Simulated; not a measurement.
# Cost against accuracy in the optics of CdBr2 (model structure)

Aim: to see which settings the spectrum of CdBr2 (model structure) depends on, and what each costs. The structure is a model built here, which may or may not match a known phase.

Method: DFT, PBE, plane-wave PAW, default files, scalar-relativistic, independent-particle optical response without local fields.

### Step 1. Starting point

The cell holds 3 atoms: 1 Cd and 2 Br. Cell: a = 4.457 Å, b = 4.457 Å, c = 30.085 Å, α = 90.0°, β = 90.0°, γ = 90.0°. All Cl replaced by Br in a single layer of CdCl2. Vacuum lies along c. The height across the vacuum is the one that the program set for its solve, not the one typed.

### Step 2. Relaxation

Spectra hang on bond lengths, so the cell is first brought to its minimum.

This step: DFT, PBE, plane-wave PAW, default files, scalar-relativistic, relaxation.

input.yaml reads:

```yaml
crystal:
  lattice:
    - [4.4566655, 0.0, 0.0]
    - [0.0, 4.4566655, 0.0]
    - [0.0, 0.0, 18.87485745]
  atoms:
    - { symbol: Cd, position: [0.0, 0.0, 0.5] }
    - { symbol: Br, position: [0.5, 0.0, 0.4167539] }
    - { symbol: Br, position: [0.0, 0.5, 0.5832461] }
  periodic: [true, true, false]
kpoints:
  mp_grid: { grid: [6, 6, 1] }
scf:
  occupations: { method: fermi_dirac, width: 0.05 }
hamiltonian:
  xc: pbe
  pseudopotentials: { kind: paw }
output:
  forces: true
  stress: true
relax:
  f_tol: 0.02
  max_steps: 50
  cell: {}
```

The run is started by

```sh
$ dft run input.yaml --threads 4 --pin off --max-ram 8192MiB --backend cpu --events-out ev --progress --plain --runs-dir out
```

Numbers of over 12 decimals in the logs are rounded to 6 here.

What it wrote:

```text
[...]
--- Relaxed structure (5 steps of the walk, 5 accepted, 1 SCFs on fresh bases) ---
  F+E_penalty+E_count = -13823.40182734 eV   max|allowed force component| = 3.390e-3 eV/Å   (the final SCF, on the basis selected at the relaxed cell)
  cell:  # Å, volume = 532.4872 Å³
    - [4.207066, 0, 0]
    - [0, 4.207066, 0.0]
    - [0, 0.0, 30.085033]
  atoms:
    - { symbol: Cd, position: [0, 0, 0.313692] }
    - { symbol: Br, position: [0.5, 0, 0.260238] }
    - { symbol: Br, position: [0, 0.5, 0.367146] }
[key lines of the parts left out:]
SCF converged after 7 iterations
Free energy (F): -13823.401827 eV
Fermi energy:    -5.634843 eV
P = ½ c Tr σ = -0.0038 N/m
```

The job ended after 18 s (4 threads of Intel Xeon Platinum 8259CL at 2.50GHz (Skylake/Cascade Lake), shared host; peak memory 0.81 GiB; 63 s of CPU time).

With the open boundary the program solves in a cell lengthened to 30.1 Å along the normal; volumes below are of that cell.

Step by step:

```
step  energy less that of the first step (eV)  largest force component (eV/Å)  volume (Å³)
   1                                   0.0000                          0.3604       597.54
   2                                  -0.0484                          0.1241       584.86
   3                                  -0.0621                          0.0502       575.75
   4                                  -0.0862                          0.0775       532.58
   5                                  -0.0875                          0.0035       532.49
  6*                                  -0.0856                          0.0034       532.49
```

Relaxation steps marked * repeat the geometry before them on a plane-wave basis chosen anew for their cell, so energy and pressure can jump there.

The run keeps the 8 symmetry operations that it works with, so distortions that break them were not tested.

```
cell as run  before  after  change
      a (Å)   4.457  4.207  -5.6 %
      b (Å)   4.457  4.207  -5.6 %
```

The atoms that moved most (Å, along periodic axes as changes of fractional coordinates times the final cell, across vacuum about the mean position):

```
atom     dx     dy      dz  length
 Br3  0.000  0.000   0.037   0.037
 Br2  0.000  0.000  -0.037   0.037
```

Final coordinates:

```cif
data_structure
_symmetry_space_group_name_H-M 'P 1'
_symmetry_Int_Tables_number 1
_cell_length_a 4.2071
_cell_length_b 4.2071
_cell_length_c 30.0850
_cell_angle_alpha 90.000
_cell_angle_beta 90.000
_cell_angle_gamma 90.000
_cell_volume 532.49
loop_
_atom_site_label
_atom_site_type_symbol
_atom_site_fract_x
_atom_site_fract_y
_atom_site_fract_z
_atom_site_occupancy
Cd1 Cd 0.00000 0.00000 0.31369 1
Br2 Br 0.50000 0.00000 0.26024 1
Br3 Br 0.00000 0.50000 0.36715 1
```

The relaxation ends with a largest force component of 0.0034 eV/Å.

### Step 3. Spectrum

The spectrum is a sum over vertical transitions between filled and empty bands at the fixed density, so many empty bands are needed.

This step: DFT, PBE, plane-wave PAW, default files, scalar-relativistic, independent-particle optical response without local fields.

input.yaml reads:

```yaml
crystal:
  lattice:
    - [4.2070660855, 0.0, 0.0]
    - [0.0, 4.2070660855, 0.0]
    - [0.0, 0.0, 18.22]
  atoms:
    - { symbol: Cd, position: [0.0, 0.0, 0.5] }
    - { symbol: Br, position: [0.5, 0.0, 0.4117358653] }
    - { symbol: Br, position: [0.0, 0.5, 0.5882641347] }
kpoints:
  mp_grid: { grid: [6, 6, 1] }
scf:
  occupations: { method: fixed }
hamiltonian:
  xc: pbe
  pseudopotentials: { kind: paw }
output:
  optics:
    e_range: [0, 12]
    de: 0.05
    sigma: 0.15
    nscf_kmesh: { grid: [12, 12, 1] }
    bands: { spectra_wanted_up_to: 12 }
```

What it wrote:

```text
[...]
Crystal: 3 atoms, lattice volume = 322.483 Å³
Basis set: ecut = 420 eV, 6249 PW (Γ)
Bands: 21, of which v1, the nominal top of the filled ones, is band 17 counted from 1 (16 counted from 0)
[...]
k-points: 10 of 36
[...]
SCF 1 converged in 9 iterations: F = -13823.402140 eV  dr2 = 3.17e-13
[...]
SCF converged after 9 iterations
Free energy (F): -13823.402140 eV
[...]
Fermi energy:    -4.171258 eV
[...]
(head of the table of spectra)
# eps_inf(xx yy zz) = 1.944621 1.944621 1.929138
# eps_inf_bands = all
# eps_inf_summed_bands(xx yy zz) = 1.899776 1.899776 1.884944
# eps_inf_completed(xx yy zz) = 1.944621 1.944621 1.929138
# k_sum = mesh_cells
# eps2_relative_error = 0.0005
# eps_inf_relative_error = 0.0042
# f_sum_n_eff(xx yy zz) = 15.942591 15.942591 16.051862 of n_electrons = 34.000000
# f_sum_n_eff_momentum_only(xx yy zz) = 14.070191 14.070191 14.110285
# n_bands = 53
# n_bands_set_by = photon_energy
# valid_up_to_ev = 16.720843
# evaluated_top_ev = 119.750000
# all_electron_strengths = true
# band_completion = completed
# lanczos_steps = 9
# wanted_up_to_ev = 12.000000
# change_inside_cells = 0.0006 (estimated)
```

The job ended after 25 s (4 threads; peak memory 1.2 GiB).

Numbers from this step:

- static polarisability along x: 1.370 Å
- onset (0.5 % absorbance, or the direct gap if higher): 3.073 eV
- strongest absorbance peak: 9.346 eV
- peak absorbance: 13.91 %
- least direct gap on the mesh: 3.073 eV
- bands summed: 53
- spectra valid up to: 16.72 eV
- program's estimate of the k-sum error in Im epsilon: 0.05 %
- electrons in the f-sum: 15.94

Table of absorbance of the free sheet, E ∥ x or y by photon energy; read off at these points:

```
photon energy (eV)  absorbance of the free sheet, E ∥ x or y (%)
             2.500                                             0
             2.750                                       0.00157
             3.000                                         0.355
             3.250                                          1.39
             3.500                                          1.44
             3.750                                          1.52
             4.000                                          1.97
             4.250                                          2.76
             4.500                                          6.32
             4.600                                          7.91
             4.750                                          6.47
             5.000                                          3.91
             5.250                                          3.17
             5.500                                          3.13
             5.750                                          3.52
             6.000                                          4.46
             6.250                                          3.81
             6.500                                          3.76
             6.750                                          5.18
             7.000                                          8.13
             7.250                                          9.53
             7.400                                          10.6
             7.500                                          9.61
             7.750                                          7.95
             8.000                                          9.64
             8.050                                          9.65
             8.250                                          9.29
             8.500                                          5.78
             8.750                                          6.53
             9.000                                          9.74
             9.250                                          13.5
             9.350                                          13.9
             9.500                                          12.8
             9.750                                          10.6
            10.000                                          9.50
            10.250                                          7.87
            10.500                                          6.42
            10.750                                          5.65
            11.000                                          6.32
            11.250                                          6.32
            11.500                                          7.06
            11.600                                          7.20
            11.750                                          6.67
            12.000                                          5.34
```

### Step 4. Functional PBEsol

Another local or semilocal functional on the same cell shows how much of the result is the choice of functional.

This step: DFT, PBEsol, plane-wave PAW, default files, scalar-relativistic, independent-particle optical response without local fields.

input.yaml: that of step 3 with these lines changed.

```diff
@@ -14,3 +14,3 @@
 hamiltonian:
-  xc: pbe
+  xc: pbesol
   pseudopotentials: { kind: paw }
```

What it wrote:

```text
[...]
Crystal: 3 atoms, lattice volume = 322.483 Å³
Basis set: ecut = 420 eV, 6249 PW (Γ)
Bands: 21, of which v1, the nominal top of the filled ones, is band 17 counted from 1 (16 counted from 0)
[...]
k-points: 10 of 36
[...]
SCF 1 converged in 9 iterations: F = -13659.341811 eV  dr2 = 5.79e-13
[...]
SCF converged after 9 iterations
Free energy (F): -13659.341811 eV
[...]
Fermi energy:    -4.204436 eV
[...]
(head of the table of spectra)
# eps_inf(xx yy zz) = 1.964087 1.964087 1.943167
# eps_inf_bands = all
# eps_inf_summed_bands(xx yy zz) = 1.919332 1.919332 1.899118
# eps_inf_completed(xx yy zz) = 1.964087 1.964087 1.943167
# k_sum = mesh_cells
# eps2_relative_error = 0.0006
# eps_inf_relative_error = 0.0042
# f_sum_n_eff(xx yy zz) = 15.977035 15.977035 16.100822 of n_electrons = 34.000000
# f_sum_n_eff_momentum_only(xx yy zz) = 14.091552 14.091552 14.137837
# n_bands = 53
# n_bands_set_by = photon_energy
# valid_up_to_ev = 16.709183
# evaluated_top_ev = 119.650000
# all_electron_strengths = true
# band_completion = completed
# lanczos_steps = 9
# wanted_up_to_ev = 12.000000
# change_inside_cells = 0.0006 (estimated)
```

It took 24 s on 4 threads; peak memory 1.2 GiB; 93 s of CPU time.

This step gave:

- static polarisability along x: 1.398 Å
- onset (0.5 % absorbance, or the direct gap if higher): 3.012 eV
- strongest absorbance peak: 9.269 eV
- peak absorbance: 13.64 %
- least direct gap on the mesh: 3.012 eV
- spectra valid up to: 16.71 eV
- program's estimate of the k-sum error in Im epsilon: 0.06 %
- electrons in the f-sum: 15.98

The runs together. The absorbance of the free sheet by photon energy; read off at these points:

```
photon energy (eV)  base run (%)  functional PBEsol (%)
             2.500             0                      0
             2.750       0.00157                0.00923
             3.000         0.355                  0.664
             3.250          1.39                   1.45
             3.500          1.44                   1.48
             3.750          1.52                   1.55
             4.000          1.97                   2.09
             4.250          2.76                   3.09
             4.500          6.32                   7.52
             4.600          7.91                   7.86
             4.750          6.47                   5.62
             5.000          3.91                   3.66
             5.250          3.17                   3.09
             5.500          3.13                   3.14
             5.750          3.52                   3.52
             6.000          4.46                   4.80
             6.250          3.81                   3.69
             6.500          3.76                   4.17
             6.750          5.18                   5.84
             7.000          8.13                   8.62
             7.250          9.53                   10.1
             7.350          10.4                   10.8
             7.400          10.6                   10.6
             7.500          9.61                   9.23
             7.750          7.95                   8.65
             8.000          9.64                   9.83
             8.050          9.65                   9.73
             8.250          9.29                   8.58
             8.500          5.78                   5.14
             8.750          6.53                   6.86
             9.000          9.74                   10.9
             9.250          13.5                   13.6
             9.350          13.9                   13.5
             9.500          12.8                   12.4
             9.750          10.6                   9.81
            10.000          9.50                   8.94
            10.250          7.87                   7.68
            10.500          6.42                   6.36
            10.750          5.65                   5.59
            11.000          6.32                   6.21
            11.250          6.32                   6.45
            11.500          7.06                   7.21
            11.600          7.20                   7.17
            11.750          6.67                   6.34
            12.000          5.34                   5.14
```

The static polarisability goes from 1.37 to 1.40 Å, the least direct gap goes from 3.07 to 3.01 eV, the onset goes from 3.07 to 3.01 eV and the strongest peak goes from 9.35 to 9.27 eV, at about the same cost.

### Step 5. Spin-orbit coupling

Does spin-orbit coupling matter here? It needs spinor wave functions, so it costs several times more.

This step: DFT, PBE, plane-wave PAW, default files, with spin-orbit coupling, independent-particle optical response without local fields.

input.yaml: that of step 4 with these lines changed.

```diff
@@ -14,4 +14,7 @@
 hamiltonian:
-  xc: pbesol
-  pseudopotentials: { kind: paw }
+  xc: pbe
+  pseudopotentials: { kind: paw_fr }
+magnetization:
+  noncollinear: true
+  spin_orbit: true
 output:
```

What it wrote:

```text
[...]
Crystal: 3 atoms, lattice volume = 322.483 Å³
Basis set: ecut = 420 eV, 6249 PW (Γ)
Bands: 42, of which v1, the nominal top of the filled ones, is band 34 counted from 1 (33 counted from 0)
[...]
k-points: 10 of 36
[...]
SCF 1 converged in 10 iterations: F = -13826.810944 eV  dr2 = 2.19e-12
[...]
SCF converged after 10 iterations
Magnetization: |M| = 0.0000 μB,  M = (+0.0000, +0.0000, +0.0000) μB
[...]
Free energy (F): -13826.810944 eV
[...]
Fermi energy:    -4.043777 eV
[...]
(head of the table of spectra)
# eps_inf(xx yy zz) = 1.949244 1.949244 1.931689
# eps_inf_bands = all
# eps_inf_summed_bands(xx yy zz) = 1.904356 1.904356 1.887450
# eps_inf_completed(xx yy zz) = 1.949244 1.949244 1.931689
# k_sum = mesh_cells
# eps2_relative_error = 0.0099
# eps_inf_relative_error = 0.0042
# f_sum_n_eff(xx yy zz) = 15.940718 15.940718 16.051671 of n_electrons = 34.000000
# f_sum_n_eff_momentum_only(xx yy zz) = 14.066678 14.066678 14.106694
# n_bands = 106
# n_bands_set_by = photon_energy
# valid_up_to_ev = 16.577783
# evaluated_top_ev = 119.750000
# all_electron_strengths = true
# band_completion = completed
# lanczos_steps = 9
# wanted_up_to_ev = 12.000000
# change_inside_cells = 0.0006 (estimated)
```

It took 2.3 min on 4 threads; peak memory 2.5 GiB.

This step gave:

- static polarisability along x: 1.376 Å
- onset (0.5 % absorbance, or the direct gap if higher): 2.943 eV
- strongest absorbance peak: 9.368 eV
- peak absorbance: 13.78 %
- least direct gap on the mesh: 2.938 eV
- bands summed: 106
- spectra valid up to: 16.58 eV
- program's estimate of the k-sum error in Im epsilon: 0.99 %
- electrons in the f-sum: 15.94

The runs together. The absorbance of the free sheet by photon energy; read off at these points:

```
photon energy (eV)  base run (%)  spin-orbit coupling (%)
             2.500             0                   1.7e-5
             2.750       0.00157                   0.0355
             3.000         0.355                    0.722
             3.250          1.39                     1.33
             3.500          1.44                     1.40
             3.750          1.52                     1.53
             4.000          1.97                     2.00
             4.250          2.76                     3.12
             4.500          6.32                     6.22
             4.600          7.91                     6.48
             4.750          6.47                     5.66
             5.000          3.91                     4.23
             5.250          3.17                     3.27
             5.500          3.13                     3.12
             5.750          3.52                     3.61
             6.000          4.46                     4.08
             6.250          3.81                     4.05
             6.500          3.76                     4.06
             6.750          5.18                     5.96
             7.000          8.13                     8.07
             7.250          9.53                     9.76
             7.400          10.6                     9.10
             7.500          9.61                     8.36
             7.750          7.95                     8.26
             8.000          9.64                     9.69
             8.050          9.65                     9.72
             8.250          9.29                     8.36
             8.500          5.78                     7.08
             8.750          6.53                     6.73
             9.000          9.74                     9.50
             9.250          13.5                     12.7
             9.350          13.9                     13.8
             9.500          12.8                     12.6
             9.750          10.6                     10.7
            10.000          9.50                     9.53
            10.250          7.87                     7.83
            10.500          6.42                     6.41
            10.750          5.65                     5.86
            11.000          6.32                     6.39
            11.250          6.32                     6.49
            11.500          7.06                     6.80
            11.600          7.20                     6.78
            11.750          6.67                     6.37
            12.000          5.34                     5.41
```

The static polarisability goes from 1.37 to 1.38 Å, the least direct gap goes from 3.07 to 2.94 eV, the onset goes from 3.07 to 2.94 eV and the strongest peak goes from 9.35 to 9.37 eV, at 5.6 times the base run's time.

(Continued in part 2 of 2.)

[Logs are printed without paths, hosts, clocks, repeated set-up lines and the standing remarks that a program may print on its own settings, such as how far it seeks lower states.]

[Hosts, paths, dates, database ids (printed as entryN), source tags and the programs' standing remarks are cut or masked in the printed files.]
